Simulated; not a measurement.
# Basal-plane phonon resistivity of LaSi₃Ir at 400 K from the Drude plasma energy and the transport coupling constant

## Problem

LaSi₃Ir is a tetragonal metal whose structure has no centre of inversion. It has no 4f electrons, so it serves as the reference for its cerium relative: the phonon part of the resistivity is taken from the lanthanum compound, and what remains in the cerium compound is ascribed to magnetic scattering. For that use one wants to know the size of the phonon part and how it grows with temperature.

Consider a pure crystal at 400 K with the current in the basal plane. The data are as follows.

| quantity | symbol | value | unit | origin |
| --- | --- | --- | --- | --- |
| transport coupling constant in the basal plane | $\lambda_{tr}$ | 0.3697 | – | computed [1] |
| Drude plasma energy in the basal plane | $\hbar\omega_p$ | 3.974 | eV | computed [1] |
| root-mean-square phonon energy of the transport Eliashberg function (weight α²F_tr/ω, mean of the three axes) | $\hbar\omega_{2,tr}$ | 27.9 | meV | computed [1] |
| mass-enhancement coupling constant | $\lambda$ | 0.3729 | – | computed [1] |
| temperature | $T$ | 400 | K | chosen condition |
| meshes of the full calculation: k mesh of the density; phonon wavevectors solved; fine mesh of the Fermi-surface sums (the scattering mesh) | $\text{meshes}$ | 12×12×12; 4×4×4; 20×20×20 | – | computed [1] |
| mean resistivity at 300 K on a scattering mesh of half the divisions, relative to the full mesh (a gauge of the mesh error) | $\delta_{mesh}$ | −4.1 | % | computed [1] |
| volume per atom of the cell used | $V_{calc}$ | 17.76 | Å³ | computed [1] |
| volume per atom of the measured cell | $V_{exp}$ | 17.99 | Å³ | cell of a diffraction study, from a crystallographic database (temperature not stated) |

[1] Computed: unnamed code, DFT PBEsol, scalar-relativistic, plane waves, PAW.

Constants: $k_B$ = 8.6173×10⁻⁵ eV/K; $\hbar$ = 6.5821×10⁻¹⁶ eV s; $\varepsilon_0$ = 8.8542×10⁻¹² F/m; $h$ = 4.1357×10⁻¹⁵ eV s.

1. Find the relaxation time of the current due to phonons.
2. Find the resistivity.
3. Find the slope of the resistivity in the classical limit, and decide whether the slope at 400 K is smaller or larger.
4. Compare the resistivity with a full solution of the Boltzmann equation, and judge how far it can be trusted for a real crystal.

## Solution

### Carriers and scattering

The conductivity of a metal with one relaxation time is

$$\sigma=\varepsilon_0\omega_p^2\tau,\qquad \omega_p^2=\frac{e^2}{\varepsilon_0V}\sum v_x^2\,\delta(\varepsilon-E_F).$$

The sum runs over all electron states in the crystal volume $V$, and $v_x$ is the velocity along the current. This Fermi-surface average replaces the $ne^2/m$ of free electrons.

For $\tau$ we take the lowest-order variational solution of the Boltzmann equation, due to Ziman. It assumes that the field shifts the Fermi surface rigidly, that the density of states is flat over a few $k_BT$, and that the phonons stay in equilibrium. Then

$$\frac1\tau=\frac{4\pi k_BT}{\hbar}\int\frac{d\omega}{\omega}\,\alpha^2F_{tr}(\omega)\left[\frac{x/2}{\sinh(x/2)}\right]^2,\qquad x=\frac{\hbar\omega}{k_BT}.$$

The function $\alpha^2F_{tr}$ weights each scattering event by the loss of velocity along the current. Its strength is collected in

$$\lambda_{tr}=2\int\frac{d\omega}{\omega}\,\alpha^2F_{tr}(\omega).$$

When $k_BT$ exceeds the phonon energies, the squared bracket is close to $1-x^2/12$. Averaging with the weight $\alpha^2F_{tr}/\omega$ gives

$$\frac{\hbar}{\tau}=2\pi\lambda_{tr}k_BT\,f,\qquad f=1-\frac{(\hbar\omega_{2,tr})^2}{12(k_BT)^2}.$$

The electron-phonon mass enhancement would divide $\omega_p^2$ by $1+\lambda$ and multiply $\tau$ by the same factor. It cancels in $\sigma$, so the bare band values of both are used.

### The relaxation time

The thermal energy is

$$k_BT=8.6173\times10^{-5}\ \text{eV/K}\times400\ \text{K}\times10^3\ \text{meV/eV}=34.47\ \text{meV}.$$

The classical scattering rate, as an energy, is

$$\frac{\hbar}{\tau_0}=2\pi\times0.3697\times34.47\ \text{meV}=80.07\ \text{meV}.$$

The quantum correction is

$$f=1-\frac{1}{12}\left(\frac{27.9\ \text{meV}}{34.47\ \text{meV}}\right)^2=0.9454.$$

The root-mean-square phonon energy is a mean over three axes, whereas the current here has one direction. This matters little: a 10 % change in that energy would move $f$ by about 1 %. The next term of the expansion, $+x^4/240$, adds only a few tenths of a per cent.

The relaxation time follows:

$$\tau=\frac{6.5821\times10^{-16}\ \text{eV s}}{80.07\times10^{-3}\ \text{eV}\times0.9454}=8.695\times10^{-15}\ \text{s}=8.695\ \text{fs}.$$

### The resistivity

The plasma energy corresponds to the frequency

$$\omega_p=\frac{3.974\ \text{eV}}{6.5821\times10^{-16}\ \text{eV s}}=6.038\times10^{15}\ \text{rad/s}.$$

Hence

$$\rho=\frac{1}{\varepsilon_0\omega_p^2\tau}=\frac{1}{8.8542\times10^{-12}\ \text{F/m}\times(6.038\times10^{15}\ \text{s}^{-1})^2\times8.695\times10^{-15}\ \text{s}}.$$

The denominator is $2.807\times10^{6}$ F/(m s). A farad per second is a siemens, so this is a conductivity in S/m. With $1\ \Omega\,\text{m}=10^8\ \mu\Omega\,\text{cm}$,

$$\rho=35.63\ \mu\Omega\,\text{cm}.$$

### The slope

With $f=1$ the resistivity is proportional to $T$, and its slope is

$$\frac{d\rho}{dT}=\frac{2\pi\lambda_{tr}k_B}{\hbar\varepsilon_0\omega_p^2}=\frac{2.002\times10^{-4}\ \text{eV/K}}{2.125\times10^{5}\ \text{eV S/m}}\times10^{11}\ \frac{\text{n}\Omega\,\text{cm}}{\Omega\,\text{m}}=94.21\ \text{n}\Omega\,\text{cm/K}.$$

The correction makes $\rho$ proportional to $T-C/T$, with $C=(\hbar\omega_{2,tr})^2/12k_B^2$. The derivative is then proportional to $1+C/T^2$. At 400 K the resistivity therefore lies about 5 % below the classical line, while its slope is about 5 % steeper. A straight line drawn through data near this temperature would meet the axis below zero at $T=0$, even for a perfect crystal.

### Comparison with the full Boltzmann solution

| quantity | model | reference value | unit | model less reference |
| --- | --- | --- | --- | --- |
| resistivity at 400 K in the basal plane | 35.63 | 34.89 (a) | µΩ cm | +0.74 (+2.1 %) |

(a) Full calculation, as in [1].

The reference is a calculation in which the electron distribution adapts to the anisotropy of the scattering. The estimate is 2.1 % higher. About half of this comes from the rigid shift of the Fermi surface: the full calculation shows that the lowest-order solution lies roughly 1 % above the adapted one. Halving the divisions of the scattering mesh changes the mean resistivity at 300 K by 4.1 %. Both values rest on the same mesh, so this error is largely common to them and bears on their absolute size more than on their difference. Since both use the same bands, phonons and matrix elements, the agreement supports the single relaxation time but does not confirm the coupling strength.

For a real crystal, the coupling strength is the larger doubt. The resistivity is proportional to $\lambda_{tr}/\omega_p^2$, so an error of 10 % in $\lambda_{tr}$, a reasonable rough allowance at this level of theory, passes in full to $\rho$. Two further effects probably make the computed value too low. Spin-orbit coupling, left out here, commonly raises the resistivity of 5d metals by some per cent. The cell used is also about 1.3 % smaller in volume than the measured one, which makes the phonons too stiff. The mean square displacement of a classical oscillator varies as $1/\omega^2$, and the scattering with it. If $\omega$ varies roughly as $V^{-2}$, a usual size for a solid, the scattering is too weak by about 5 %.

The phonon-limited resistivity in the basal plane is thus about 36 µΩ cm at 400 K, with a relaxation time near 9 fs, and it grows by roughly 0.1 µΩ cm per kelvin. As a prediction for a pure crystal it deserves a margin of 10 to 15 %, more likely upward than downward.

### Range of validity

**Temperature.** The correction grows as $1/T^2$ and reaches about 10 % at room temperature. Below roughly 200 K the full integral over $\alpha^2F_{tr}$ is needed. At still lower temperatures the phonon part falls off steeply and scattering by defects takes over. Far above 400 K, thermal expansion and anharmonicity change $\lambda_{tr}$ itself.

**Size and purity.** With a Fermi velocity of roughly $6\times10^5$ m/s, the mean free path is about 5 nm. Films or grains up to several times that size add noticeable scattering at surfaces and boundaries. Dilute impurities add a nearly constant term.

**Doping.** The two Fermi-surface numbers hold while the density of states and the velocities stay nearly constant over the shift of the Fermi level and over a few $k_BT$. Beyond that, the conductivity must be integrated over energy.

**Coupling.** The Boltzmann picture requires a mean free path well above the distance between atoms, which is met here. With much stronger scattering the path approaches that distance, and the resistivity rises more slowly than $T$ and tends to saturate.

Wall times in the study that this comes from, which may hold more runs than are used here (PBEsol, LaSi3Ir, 5 atoms, cutoff 420 eV), all on 1 × NVIDIA GB200 with 16 threads of Arm Neoverse V2, shared host:

| run | k-mesh | q-mesh | dense mesh | wall time |
| --- | --- | --- | --- | --- |
| cell relaxation | 8×8×8 | – | – | 5.3 s |
| cell relaxation | 10×10×10 | – | – | 4.3 s |
| DFPT phonons and electron-phonon coupling | 12×12×12 | 4×4×4 | 20×20×20 | 4.3 min |

[Starting structures of one or more of these runs were taken from the Crystallography Open Database.]
